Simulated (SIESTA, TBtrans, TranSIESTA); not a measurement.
# point contact of two Ir(111) tips, apexes (Ir and Ir) 3.09 Å apart as built, 3 x 3 cell (relaxed at zero bias, lead layers held): electron transport, part 3 of 4

The experiment to be met: low-temperature conductance histograms of Rh, Pd, Ir and Pt show a single peak, centred between 1.5 and 2.5 G0, taken as a one-atom contact (Quantum properties of atomic-sized conductors (review, 2002), arXiv cond-mat/0208239). Which level of theory is enough for the transmission of point contact of two Ir(111) tips, apexes (Ir and Ir) 3.09 Å apart as built, 3 x 3 cell (relaxed at zero bias, lead layers held)? The current runs along the third cell vector; the first and last atoms are layers of the leads.

SIESTA 5.4.2, TBtrans 5.4.2 and TranSIESTA 5.4.2; PBE, numerical atomic orbitals (SZP), PseudoDojo norm-conserving files converted to PSML; other levels are named step by step (the session's first sound run).

So far, conductance (G₀): step 5 (T(E) at 0 V, case PBE, SZP, periodic) 0.699; step 7 (case basis SZ) 0.0187. Also open channels of the lead: step 5 13.6.

### 9. T(E) at 0 V, case basis DZP

This step: PBE, numerical atomic orbitals (DZP), PseudoDojo norm-conserving files converted to PSML; Hamiltonian of the periodic cell between leads' self-energies (TBtrans 5.4.2).

Input file TBT.fdf:

```
TS.Voltage 0 eV
TBT.HS DEV.TSHS
%block TBT.k
  4 0 0 0.0
  0 4 0 0.0
  0 0 1 0.0
%endblock TBT.k
%block TBT.Contour.line
  from -1.02 eV to 1.02 eV
  delta 0.04 eV
  method mid-rule
%endblock TBT.Contour.line
TBT.T.Bulk true
TBT.DOS.Gf true
TBT.T.Eig 5
TBT.Elecs.Eta 0.0001 eV
%include DEV.fdf
```

Launch:

```console
$ OMP_NUM_THREADS=1 mpirun -n 8 tbtrans TBT.fdf > dzp.tbt0.out
```

The program printed:

```text
[set-up: chosen lines alone; mixer, timer, moment and ruler lines and repeats of a warning are left out throughout]
                           *  WELCOME TO TBtrans  *
reinit: Reading from file TBT.fdf
reinit: System Label: DEV
tbt: Number of transport k-points = 10
tbt: Electronic temperature (reference)             =  300.0000 K
tbt: No applied bias
tbt:           >> Electrodes <<
tbt: >> Left
tbt:   Chemical shift                               =    0.000000 eV
tbt:   Electronic temperature                       =  300.000000 K
[...]
tbt:   Electronic temperature                       =  300.000000 K
tbt:   Electrode self-energy imaginary Eta          =  0.1000E-03 eV
ts:              >> TBtrans contour <<
 Left principal cell is perfect!
 Right principal cell is perfect!
Region (17): [A]-device
  [ 28 -- 44 ]
  [ 1 -- 27 ]
  [ 28 -- 32 ]
  [ 45 -- 71 ]
  [ 32 -- 44 ]
Region (2): [TRI] device region
tbt: [memory] sum of electrode and sparse: 77.269 MB
tbt: Estimated file size of DEV.TBT.nc: 2.653 MB
[...]
Currents (ensure entire Fermi function window):
Left -> Right, V [V] / I [A]:  0.00000     V /  0.00000     A
Left -> Right, V [V] / P [W]:  0.00000     V /  0.00000     W
```

The job ended after 17 min (8 MPI ranks of Arm Neoverse V2, shared host; peak memory 1.6 GiB).

One spin. Transmission against energy, zero at the Fermi level:

```tsv
energy (eV)	transmission
-1.000	0.159
-0.920	0.161
-0.880	0.154
-0.800	0.221
-0.720	0.272
-0.640	0.198
-0.600	0.188
-0.520	0.301
-0.440	0.451
-0.360	0.448
-0.320	0.531
-0.240	0.783
-0.160	0.807
-0.120	0.829
-0.040	0.771
0.000	0.716
0.040	0.669
0.120	0.692
0.160	0.794
0.240	0.941
0.320	0.919
0.360	1.05
0.440	1.24
0.520	1.41
0.600	1.59
0.640	1.49
0.720	1.25
0.800	1.07
0.880	1.05
0.920	1.04
1.000	1.03
```

The conductance is 0.722 G0, 3.3 % over that of the case PBE, SZP, periodic. At the Fermi level one eigenchannel carries it, with T = 0.71 (means over the transverse mesh).

### 10. Self-consistent junction, 0 V, case functional LDA

This step: LDA, numerical atomic orbitals (SZP), PseudoDojo norm-conserving files converted to PSML; periodic run of the junction (SIESTA 5.4.2).

Changed here: functional LDA. The functional moves the levels of the channel against the Fermi level. The electrode was run again at this level first.

Input file DEV.fdf:

```
SystemLabel DEV
NumberOfAtoms 71
NumberOfSpecies 1
%block ChemicalSpeciesLabel
  1 77 Ir
%endblock ChemicalSpeciesLabel
LatticeConstant 1.0 Ang
%block LatticeVectors
  8.209510 0.000000 0.000000
  4.104755 7.109644 0.000000
  0.000000 0.000000 25.210021
%endblock LatticeVectors
AtomicCoordinatesFormat Ang
%block AtomicCoordinatesAndAtomicSpecies
  0.000000 0.000000 1.117173 1
  1.368252 2.369881 1.117173 1
  2.736503 4.739763 1.117173 1
  2.736503 0.000000 1.117173 1
  4.104755 2.369881 1.117173 1
  5.473006 4.739763 1.117173 1
  5.473006 0.000000 1.117173 1
  6.841258 2.369881 1.117173 1
  8.209510 4.739763 1.117173 1
  1.368252 0.789960 3.351518 1
  2.736503 3.159842 3.351518 1
  4.104755 5.529723 3.351518 1
  4.104755 0.789960 3.351518 1
  5.473006 3.159842 3.351518 1
  6.841258 5.529723 3.351518 1
  6.841258 0.789960 3.351518 1
  8.209510 3.159842 3.351518 1
  9.577761 5.529723 3.351518 1
  2.736503 1.579921 5.585864 1
  4.104755 3.949802 5.585864 1
  5.473006 6.319684 5.585864 1
  5.473006 1.579921 5.585864 1
  6.841258 3.949802 5.585864 1
  8.209510 6.319684 5.585864 1
  8.209510 1.579921 5.585864 1
  9.577761 3.949802 5.585864 1
  10.946013 6.319684 5.585864 1
  5.472788 4.626294 7.616903 1
  4.202216 2.426151 7.616571 1
  6.742882 2.426427 7.616903 1
  5.472531 3.159568 9.583458 1
  5.472599 3.159607 13.395519 1
  5.472640 4.626197 15.365263 1
  4.201951 2.425998 15.365451 1
  6.742724 2.426347 15.365263 1
  2.736503 1.579921 17.389811 1
  4.104755 3.949802 17.389811 1
  5.473006 6.319684 17.389811 1
  5.473006 1.579921 17.389811 1
  6.841258 3.949802 17.389811 1
  8.209510 6.319684 17.389811 1
  8.209510 1.579921 17.389811 1
  9.577761 3.949802 17.389811 1
  10.946013 6.319684 17.389811 1
  0.000000 0.000000 19.624157 1
  1.368252 2.369881 19.624157 1
  2.736503 4.739763 19.624157 1
  2.736503 0.000000 19.624157 1
  4.104755 2.369881 19.624157 1
  5.473006 4.739763 19.624157 1
  5.473006 0.000000 19.624157 1
  6.841258 2.369881 19.624157 1
  8.209510 4.739763 19.624157 1
  1.368252 0.789960 21.858503 1
  2.736503 3.159842 21.858503 1
  4.104755 5.529723 21.858503 1
  4.104755 0.789960 21.858503 1
  5.473006 3.159842 21.858503 1
  6.841258 5.529723 21.858503 1
  6.841258 0.789960 21.858503 1
  8.209510 3.159842 21.858503 1
  9.577761 5.529723 21.858503 1
  2.736503 1.579921 24.092848 1
  4.104755 3.949802 24.092848 1
  5.473006 6.319684 24.092848 1
  5.473006 1.579921 24.092848 1
  6.841258 3.949802 24.092848 1
  8.209510 6.319684 24.092848 1
  8.209510 1.579921 24.092848 1
  9.577761 3.949802 24.092848 1
  10.946013 6.319684 24.092848 1
%endblock AtomicCoordinatesAndAtomicSpecies
XC.Functional LDA
XC.Authors PW92
PAO.BasisSize SZP
PAO.EnergyShift 0.01 Ry
PAO.SplitNorm 0.15
Mesh.Cutoff 300 Ry
ElectronicTemperature 300 K
Spin non-polarized
MaxSCFIterations 200
SCF.MustConverge true
SCF.DM.Tolerance 0.0001
SCF.H.Tolerance 0.001 eV
SCF.Mixer.Method Pulay
SCF.Mixer.Weight 0.05
SCF.Mixer.History 10
WriteMullikenPop 1
%block kgrid.MonkhorstPack
  4 0 0 0.0
  0 4 0 0.0
  0 0 2 0.0
%endblock kgrid.MonkhorstPack
%block TS.Elecs
  Left
  Right
%endblock TS.Elecs
%block TS.Elec.Left
  HS ELEC.TSHS
  chemical-potential Left
  semi-inf-direction -A3
  electrode-position 1
  bulk false
  Eta 0.0001 eV
  Out-of-core true
  tbt.Out-of-core false
%endblock TS.Elec.Left
%block TS.Elec.Right
  HS ELEC.TSHS
  chemical-potential Right
  semi-inf-direction +A3
  electrode-position end -1
  bulk false
  Eta 0.0001 eV
  Out-of-core true
  tbt.Out-of-core false
%endblock TS.Elec.Right
%block TS.ChemPots
  Left
  Right
%endblock TS.ChemPots
%block TS.ChemPot.Left
  mu V/2
  contour.eq
    begin
      C-Left
      T-Left
    end
%endblock TS.ChemPot.Left
%block TS.Contour.C-Left
  part circle
  from -120.0 eV + V/2 to -10 kT + V/2
  points 40
  method g-legendre
%endblock TS.Contour.C-Left
%block TS.Contour.T-Left
  part tail
  from prev to inf
  points 10
  method g-fermi
%endblock TS.Contour.T-Left
%block TS.ChemPot.Right
  mu -V/2
  contour.eq
    begin
      C-Right
      T-Right
    end
%endblock TS.ChemPot.Right
%block TS.Contour.C-Right
  part circle
  from -120.0 eV - V/2 to -10 kT - V/2
  points 40
  method g-legendre
%endblock TS.Contour.C-Right
%block TS.Contour.T-Right
  part tail
  from prev to inf
  points 10
  method g-fermi
%endblock TS.Contour.T-Right
TS.Elecs.Neglect.Principal true
TS.Contours.Eq.Pole 2.5 eV
%block TS.Contours.nEq
  neq
%endblock TS.Contours.nEq
%block TS.Contour.nEq.neq
  part line
  from -|V|/2 - 5 kT to |V|/2 + 5 kT
  delta 0.02 eV
  method mid-rule
%endblock TS.Contour.nEq.neq
SaveElectrostaticPotential true
DM.UseSaveDM true
SolutionMethod diagon
TS.HS.Save true
```

Launch:

```console
$ OMP_NUM_THREADS=1 mpirun -n 8 siesta DEV.fdf > lda.scf0.out
```

The program printed:

```text
[...]
initatomlists: Number of atoms, orbitals, and projectors:     71   923  2272
siesta: k-grid: Number of k-points = 23
Attempting to read DM from file... Failed...
InitMesh: MESH = 80 x 80 x 270 = 1728000
[...]
iscf     Eharris(eV)        E_KS(eV)     FreeEng(eV)     dDmax    Ef(eV) dHmax(eV)
[...]
scf:   25  -221914.403977  -221914.403970  -221914.544596  0.000057 -1.546526  0.002509
   scf:   26  -221914.403975  -221914.403973  -221914.544598  0.000045 -1.546626  0.001493
   scf:   27  -221914.403986  -221914.403980  -221914.544599  0.000026 -1.546565  0.001159
   scf:   28  -221914.403985  -221914.403982  -221914.544600  0.000030 -1.546609  0.000753
[...]
SCF Convergence by DM+H criterion
max |DM_out - DM_in|         :     0.0000298845
max |H_out - H_in|      (eV) :     0.0007529783
SCF cycle converged after 28 iterations
siesta:         Total = -221914.403982
siesta:         Fermi =      -1.546609
dhscf: Vacuum level (max, mean) =    1.979079    1.264855 eV
Job completed
```

Wall time 7 min (8 MPI ranks); peak memory 2 GiB.

The largest force on an atom between the electrode layers is 2.6 eV/Å.

### 11. Transmission at zero bias, case functional LDA

This step: LDA, numerical atomic orbitals (SZP), PseudoDojo norm-conserving files converted to PSML; Hamiltonian of the periodic cell between leads' self-energies (TBtrans 5.4.2).

TBT.fdf is that of step 9.

Launch:

```console
$ OMP_NUM_THREADS=1 mpirun -n 8 tbtrans TBT.fdf > lda.tbt0.out
```

The program printed:

```text
[set-up: chosen lines alone; mixer, timer, moment and ruler lines and repeats of a warning are left out throughout]
                           *  WELCOME TO TBtrans  *
reinit: Reading from file TBT.fdf
reinit: System Label: DEV
tbt: Number of transport k-points = 10
tbt: Electronic temperature (reference)             =  300.0000 K
tbt: No applied bias
tbt:           >> Electrodes <<
tbt: >> Left
tbt:   Chemical shift                               =    0.000000 eV
tbt:   Electronic temperature                       =  300.000000 K
[...]
tbt:   Electronic temperature                       =  300.000000 K
tbt:   Electrode self-energy imaginary Eta          =  0.1000E-03 eV
ts:              >> TBtrans contour <<
 Left principal cell is perfect!
 Right principal cell is perfect!
Region (17): [A]-device
  [ 28 -- 44 ]
  [ 1 -- 27 ]
  [ 28 -- 31 ]
  [ 45 -- 71 ]
  [ 32 -- 44 ]
Region (2): [TRI] device region
tbt: [memory] sum of electrode and sparse: 36.470 MB
tbt: Estimated file size of DEV.TBT.nc: 1.822 MB
[...]
Currents (ensure entire Fermi function window):
Left -> Right, V [V] / I [A]:  0.00000     V /  0.00000     A
Left -> Right, V [V] / P [W]:  0.00000     V /  0.00000     W
```

It took 4.5 min on 8 MPI ranks; peak memory 0.89 GiB.

One spin. Transmission against energy, zero at the Fermi level:

energy (eV), transmission and a bar:
```
   -1.000       0.18 #
   -0.920       0.15 
   -0.800       0.23 ##
   -0.720       0.27 ##
   -0.600       0.22 #
   -0.520       0.40 #####
   -0.440       0.46 ######
   -0.320       0.62 #########
   -0.240       0.80 #############
   -0.160       0.85 ##############
   -0.040       0.75 ############
    0.000       0.69 ###########
    0.040       0.66 ##########
    0.160       0.77 ############
    0.240       0.97 ################
    0.320       0.89 ##############
    0.440       1.10 ###################
    0.520       1.43 #########################
    0.600       1.67 ##############################
    0.640       1.69 ##############################
    0.720       1.37 ########################
    0.800       1.08 ##################
    0.920       1.02 #################
    1.000       1.03 #################
```

The conductance is 0.707 G0, 1.1 % over that of the case PBE, SZP, periodic. The largest eigenchannels at the Fermi level pass 0.68 and 0.013 (means over the transverse mesh).

### 12. Transmission at zero bias, case transverse k mesh 1×1

This step: PBE, numerical atomic orbitals (SZP), PseudoDojo norm-conserving files converted to PSML; Hamiltonian of the periodic cell between leads' self-energies (TBtrans 5.4.2).

Changed here: transverse k mesh 1×1. Tunnelling and scattering vary across the zone, so the transverse mesh is tested.

Edit TBT.fdf of step 11 so:

```diff
@@ -3,4 +3,4 @@
 %block TBT.k
-  4 0 0 0.0
-  0 4 0 0.0
+  1 0 0 0.0
+  0 1 0 0.0
   0 0 1 0.0
```

Launch:

```console
$ OMP_NUM_THREADS=1 mpirun -n 8 tbtrans TBT.fdf > gamma.tbt0.out
```

The program printed:

```text
[set-up: chosen lines alone; mixer, timer, moment and ruler lines and repeats of a warning are left out throughout]
                           *  WELCOME TO TBtrans  *
reinit: Reading from file TBT.fdf
reinit: System Label: DEV
tbt: Number of transport k-points = 1
tbt: Electronic temperature (reference)             =  300.0000 K
tbt: No applied bias
tbt:           >> Electrodes <<
tbt: >> Left
tbt:   Chemical shift                               =    0.000000 eV
tbt:   Electronic temperature                       =  300.000000 K
[...]
tbt:   Electronic temperature                       =  300.000000 K
tbt:   Electrode self-energy imaginary Eta          =  0.1000E-03 eV
ts:              >> TBtrans contour <<
 Left principal cell is perfect!
 Right principal cell is perfect!
Region (17): [A]-device
  [ 28 -- 44 ]
  [ 1 -- 27 ]
  [ 28 -- 32 ]
  [ 45 -- 71 ]
  [ 32 -- 44 ]
Region (2): [TRI] device region
tbt: [memory] sum of electrode and sparse: 36.561 MB
tbt: Estimated file size of DEV.TBT.nc: 195.836 kB
[...]
Currents (ensure entire Fermi function window):
Left -> Right, V [V] / I [A]:  0.00000     V /  0.00000     A
Left -> Right, V [V] / P [W]:  0.00000     V /  0.00000     W
```

Elapsed: 28 s, on 8 MPI ranks; peak memory 0.89 GiB.

One spin. Table of transmission by energy, zero at the Fermi level:

energy (eV), transmission and a bar:
```
   -1.000       0.00 
   -0.960       0.23 ###
   -0.920       0.01 
   -0.880       0.01 
   -0.800       0.01 
   -0.720       0.01 
   -0.640       0.05 
   -0.600       0.27 ###
   -0.520       0.56 ######
   -0.440       0.70 ########
   -0.360       0.75 ########
   -0.320       0.75 ########
   -0.240       0.71 ########
   -0.160       0.90 ##########
   -0.120       0.93 ##########
   -0.040       0.93 ##########
    0.000       0.91 ##########
    0.040       0.91 ##########
    0.120       1.01 ###########
    0.160       0.98 ###########
    0.240       1.04 ###########
    0.320       0.96 ##########
    0.360       0.97 ###########
    0.440       1.03 ###########
    0.520       1.23 #############
    0.600       2.16 ########################
    0.640       2.74 ##############################
    0.720       1.48 ################
    0.800       1.12 ############
    0.880       1.05 ###########
    0.920       1.02 ###########
    1.000       0.98 ###########
```

The conductance is 0.924 G0, 32 % over that of the case PBE, SZP, periodic. At the Fermi level one eigenchannel carries it, with T = 0.90.

[end of part 3 of 4]

[Logs are printed without paths, hosts, clocks, repeated set-up lines and the standing remarks that a program may print on its own settings, such as how far it seeks lower states.]

[Hosts, paths, dates, database ids (printed as entryN), source tags and the programs' standing remarks are cut or masked in the printed files.]

[The hand estimate by Mott's formula is printed only where it lies within 25 % of the full integral.]
